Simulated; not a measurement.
# Ni_Si (−1) in a 72-atom cell of SiO2 (P3_121), part 2 of 2

One charge state (−1) of a substitutional impurity in SiO2 (P3_121), run in a cell of 72 host atoms with 1 Si taken out and 1 Ni put in.

Plane-wave PAW DFT, r2SCAN; relaxation and single points of a defect supercell at fixed charge in a uniform background.

So far: Set-up; Relaxation, r2SCAN.

### 3. Single point

Level of this step: plane-wave PAW DFT, r2SCAN; single point of a charged defect supercell on the structure relaxed with r2SCAN; PAW set soft_1.

The relaxed structure is kept and the sampling changed to a 2×2×2 shifted mesh. This run also reports how far each state near the gap is spread, and the spin density at the nuclei.

The sampling is now a 2×2×2 shifted mesh.

Contents of qm1_M1.point/input.yaml:

```yaml
crystal:
  checkpoint: "../qm1_M1.relax.run"
  host: checkpoint
total_charge: -1
basis:
  ecutwfc: 500
  xc_grid: 2
hamiltonian:
  xc: r2scan
  pseudopotentials: { kind: paw, paw: { folder: soft_1 } }
kpoints:
  mp_grid: { grid: [2, 2, 2], shift: [0.5, 0.5, 0.5] }
magnetization:
  spin_polarized: true
  initial_magnetization: 1
  spin_locking: { lock_magnetization: hard }
scf:
  occupations: { method: fermi_dirac, width: 0.01 }
  max_iter: 80
output:
  forces: true
  eigenvalues: true
  charged_corrections:
    epsilon: [2.49, 2.49, 2.52]
    static_epsilon: [4.64, 4.64, 4.86]
    defect_position: [0.265514, 0.265514, 0.5]
  eigenstates: { localisation: true }
  populations: true
  efg: {}
checkpoint:
  read: "../qm1_M1.relax.run"
  write: "../qm1_M1.point.run"
  compress: false
  write_wavefunctions: false
  write_every: 100000
```

Launch:

```sh
$ dft run input.yaml --threads 4 --pin off --max-ram 15073MiB --backend cpu --events-out ev --progress --plain --runs-dir out
```

Numbers of over 12 decimals in the logs are rounded to 6 here.

What it wrote:

```text
[...]
crystal.checkpoint: the structure is that of <dir>, a `relax` run, at its step 13: its result, under r2scan at a charge of -1 e; 72 atoms read, 1 with a starting moment; crystal.structure_sha256 for this input is
[...]
Crystal: 72 atoms, lattice volume = 908.797 Å³
Basis set: ecut = 500 eV, 23025 PW (Γ), exchange–correlation on 144×144×160 points (8 copies of the dense FFT grid, shifted against one another)
Bands: 272, of which v1, the nominal top of the filled ones, is band 200 counted from 1 (199 counted from 0)
Symmetry: 1 space group operations
[...]
k-points: 4 of 8 (time reversal used)
[...]
Stability of the state it starts from, as read at its close in the collinear treatment: not read, because the mixer in use, unlike msr1, does not test its closes by its own steps (another_mixer); its run was given moments
Starting moments: Σ|m| = 1 μB on 1 of 72 sites; this step starts from the density that it was given
[...]
SCF iter   5: F=-47915.438968 eV  HF=-47915.438968 eV  |F-HF|=4.24e-8  |Δ(HF+E_count)|=   1.00e-7  Δρ=1.88e-6 (↑1.84e-6 ↓1.88e-6)  dr2=8.44e-8  dr2_τ=9.52e-10  dr2_m=3.07e-10  M=1.000 μB ∫|m|=1.713 μB  ethr=2.51e-11  ⟨swp⟩=7.6  Hψ=8808  notcnv=0
SCF 1 converged in 5 iterations: F = -47915.438968 eV  dr2 = 8.44e-8
[...]
this state was not tested for a lower state beside it, because the mixer in use, unlike msr1, does not test its closes by its own steps (another_mixer; see scf.mixing.algorithm and scf.lower_state_search)
SCF converged after 5 iterations
Magnetization: 1.0000 μB (200.0000 up, 199.0000 down)
Absolute magnetization: 1.9273 μB (∫|ρ↑−ρ↓|, with the PAW one-centre terms)
[...]
Per-site moments (μB) at R_I (Å): [(2.6300479667904354e-6, 0.665579), (0.00264671, 0.656586), (-2.4255549608153636e-5, 0.663818), [... 69 left out ...]
Free energy (F): -47915.438968 eV
[...]
Internal energy: -47915.438968 eV  (E = F + TS)
E sigma→0 (E₀):  -47915.438968 eV
Fermi energy:    4.235873 (↑ 4.191158, ↓ 4.661086) eV
[...]
--- Forces (eV/Å), atoms counted from 1 ---
  atom   1  Si     0.00030171     0.00175392    -0.00136676
  atom   2  Si    -0.00072754    -0.00471704    -0.00030110
  [... 1 atom left out ...]
  atom   4  O      0.00383245    -0.00243628     0.00431692
  [... 4 atoms left out ...]
  atom   9  O     -0.00164853    -0.00152351    -0.00228349
  atom  10  Ni     0.00704218    -0.01392621    -0.00097565
  [... 1 atom left out ...]
  atom  12  Si    -0.00353053    -0.00186851    -0.00223420
  [... 1 atom left out ...]
  atom  14  O     -0.00379884     0.00450889     0.00068207
  [... 1 atom left out ...]
  atom  16  O     -0.00113889     0.00128938    -0.00661551
  [... 13 atoms left out ...]
  atom  30  Si    -0.00220385    -0.00333934     0.00988221
  [... 7 atoms left out ...]
  atom  38  Si    -0.00553446    -0.00105184     0.00197692
  [... 6 atoms left out ...]
  atom  45  O     -0.00025448    -0.00106562    -0.00018342
  [... 27 atoms left out ...]
  max |Σ_I F_I| component: 1.46e-3 eV/Å
--- PAW observables at the nuclei: V_zz in 10²¹ V/m², potentials from the cell's mean, atoms counted from 1 ---
  [... 2 lines on atoms farther from the defect left out ...]
  atom   2  Si V_zz =    -2.808188   η = 0.2247   by run symmetry: allowed
            electrostatic potential = -1354.656139 V   contact ρ = 12845.868246 e/Å³   contact ρ_s (e/Å³): all electrons +0.195922, valence +0.192546
  [... 2 lines on atoms farther from the defect left out ...]
  atom   4  O  V_zz =    +7.330177   η = 0.5930   by run symmetry: allowed
[...]
atom   9  O  V_zz =    +6.627604   η = 0.6394   by run symmetry: allowed
[...]
atom  10  Ni V_zz =    -6.985707   η = 0.4147   by run symmetry: allowed
[...]
atom  12  Si V_zz =    -2.899370   η = 0.2633   by run symmetry: allowed
[...]
atom  14  O  V_zz =    +7.088851   η = 0.6537   by run symmetry: allowed
[...]
atom  16  O  V_zz =    +7.647643   η = 0.4910   by run symmetry: allowed
[...]
atom  30  Si V_zz =    -2.152580   η = 0.6347   by run symmetry: allowed
[...]
atom  38  Si V_zz =    -2.659656   η = 0.5636   by run symmetry: allowed
[...]
atom  45  O  V_zz =    +9.168113   η = 0.1442   by run symmetry: allowed
[...]
F Makov-Payne    = n/a  (the rows are of the electrons' constant alone; dft place-levels tells what screens the charge)
[...]
--- Band table (eV; the first three rows and the last of 8) ---
[...]
[... further k-points left out ...]
--- Löwdin populations: 72 sites ---
  site symbol       q [e]    m [muB]
     0     Si      2.2042     0.0000
     1     Si      2.2471     0.0024
  [... 1 atom left out ...]
     3      O      6.8356     0.0588
  [... 4 atoms left out ...]
     8      O      6.8520     0.0958
     9     Ni     16.5195     0.8068
  [... 1 atom left out ...]
    11     Si      2.2440    -0.0002
  [... 1 atom left out ...]
    13      O      6.8367    -0.1090
  [... 1 atom left out ...]
    15      O      6.8392     0.1279
  [... 13 atoms left out ...]
    29     Si      2.2381     0.0012
  [... 7 atoms left out ...]
    37     Si      2.2422     0.0005
  [... 6 atoms left out ...]
    44      O      6.7955    -0.0002
  [... 27 atoms left out ...]
  spilling = 0.013112 (of n_electrons = 399.000000)
```

Run time: 3.7 min. Hardware: 4 threads of Arm Neoverse V1, shared host; peak memory 6.3 GiB; 14 min of CPU time.

Under r2SCAN at a 2×2×2 shifted mesh the largest force component on this structure is 0.01 eV/Å.

From eigenstates.tsv, first k-point; energies on the run's zero. The participation number counts the atoms that a state is spread over, of 72; bands count from 0.

```tsv
spin	band	energy (eV)	occupation	participation	largest share on	share
down	193	2.222	1.00	9.7	O16	0.22
down	194	2.316	1.00	7.4	O9	0.27
down	195	2.587	1.00	4.9	O4	0.32
down	196	3.197	1.00	3.3	Ni10	0.51
down	197	3.516	1.00	3.9	Ni10	0.45
down	198	3.648	1.00	3.7	Ni10	0.47
down	199	5.672	0.00	1.9	Ni10	0.71
down	200	5.755	0.00	2.1	Ni10	0.68
down	201	9.487	0.00	65.2	O61	0.02
down	202	10.213	0.00	55.3	O5	0.03
down	203	10.234	0.00	56.9	O23	0.03
up	194	2.291	1.00	6.6	O9	0.29
up	195	2.546	1.00	5.2	O16	0.31
up	196	2.822	1.00	4.7	Ni10	0.37
up	197	3.240	1.00	4.8	Ni10	0.37
up	198	3.424	1.00	3.9	Ni10	0.40
up	199	3.559	1.00	3.9	Ni10	0.43
up	200	4.821	0.00	2.7	Ni10	0.57
up	201	9.483	0.00	65.4	O61	0.02
up	202	10.209	0.00	52.9	O5	0.04
up	203	10.230	0.00	54.8	O23	0.03
up	204	10.403	0.00	62.4	O67	0.03
```

Under r2SCAN at the first k-point of a 2×2×2 shifted mesh, the highest filled state is spin down, spread over 4 of 72 atoms, and the lowest empty one, 1.17 eV above it, is spin up, spread over 3 of 72 atoms.

Valence electrons by atom (Löwdin), nearest atoms first, with the excess over far atoms of the same element, which can also hold differences between inequivalent host sites (the log counts sites from 0):

```tsv
atom	distance from the centre (Å)	electrons	excess
Ni10	0.17	16.520	-
O16	1.73	6.839	0.043
O4	1.74	6.836	0.039
O9	1.88	6.852	0.056
O14	1.90	6.837	0.041
Si12	2.99	2.244	0.038
Si2	3.00	2.247	0.041
Si38	3.17	2.242	0.036
```

The largest moments in the atoms' spheres: Ni10 0.78, O16 0.08, O14 -0.05, O9 0.05, O4 0.03, O34 -0.01 μB.

Isotropic hyperfine couplings from the contact spin densities (Fermi contact term with core polarisation, no dipolar part), the largest:

```tsv
atom	isotope	distance from the centre (Å)	contact spin density (e/Å³)	A (MHz)
O4	17O	1.74	0.703	-63.2
O9	17O	1.88	0.640	-57.5
Ni10	61Ni	0.17	-0.792	47.0
O14	17O	1.90	-0.497	44.6
Si2	29Si	3.00	0.196	-25.8
O16	17O	1.73	0.206	-18.5
Si38	29Si	3.17	0.109	-14.4
Si12	29Si	2.99	-0.106	14.0
O40	17O	4.40	0.0265	-2.4
O34	17O	4.39	-0.0248	2.2
```

From the caveats of place-levels on the r2SCAN run of this state at a 2×2×2 shifted mesh, each cut to its opening words:

- charge −1 (1 μB): its alignment with the host at atomic sites is doubtful: the mean over the far sites moves by -0.0622 eV from their farther parts to their nearer, more than [...]
- charge −1 (1 μB): flagged: stability check not made

### 4. Results

- charge: −1
- total moment: 1.00 μB, locked in the input
- energy over the lowest state of this charge, uncorrected: 0.71 eV
- energy gained in the first finished relaxation of this state as set up: 5.75 eV, from the randomly displaced start
- largest displacement from the ideal sites: 0.42 Å
- neighbours of Ni10: O 1.79, O 1.81, O 1.83, O 1.83, Si 3.07, Si 3.09, Si 3.11, Si 3.14 Å
- correction by place-levels, image charge and alignment (r2SCAN): 0.33 eV
- move of Ni10 off its site: 0.17 Å
- highest filled state at the first k-point: spin down, spread over 4 of 72 atoms
- lowest empty state at the first k-point: 1.17 eV above it, spin up, spread over 3 of 72 atoms
- largest moment in an atom's sphere: 0.78 μB on Ni10
- largest contact hyperfine coupling: -63 MHz (17O, O4)

**Reading.** At charge −1 the cell relaxes by 5.75 eV from its start (a figure that depends in part on that start) in its first finished relaxation; after the last one (r2SCAN) atoms stand up to 0.42 Å from the ideal sites; at the first k-point the highest filled state is spread over 4 of 72 atoms and the lowest empty one lies 1.17 eV above it. place-levels (r2SCAN) holds charge −1 at 3 μB (lowest) and 1 μB (0.71 eV over the lowest), and puts (0/−1) at 1.67 eV and (−1/−2) at 4.72 eV above the valence top, with a gap of 6.60 eV. Another run of this charge, with another spin or start, lies 0.71 eV lower under r2SCAN at a 2×2×2 shifted mesh, so this is not the ground state. The energy fell by 5.752 eV from the randomly displaced start; against the sites as typed, O9 ends farthest off, by 0.42 Å, once the mean shift is taken out. What this leaves open: r2SCAN makes the gap too small and tends to spread out bound carriers.

[Logs are printed without paths, hosts, clocks, repeated set-up lines and the standing remarks that a program may print on its own settings, such as how far it seeks lower states.]

[Hosts, paths, dates, database ids (printed as entryN), source tags and the programs' standing remarks are cut or masked in the printed files.]

[A defect's name tells the site on which it was built; relaxed atoms can leave that site.]

[For some hosts the program warned that the k-mesh of the response run may be too coarse for force constants and the static dielectric constant; such warnings are not shown here.]
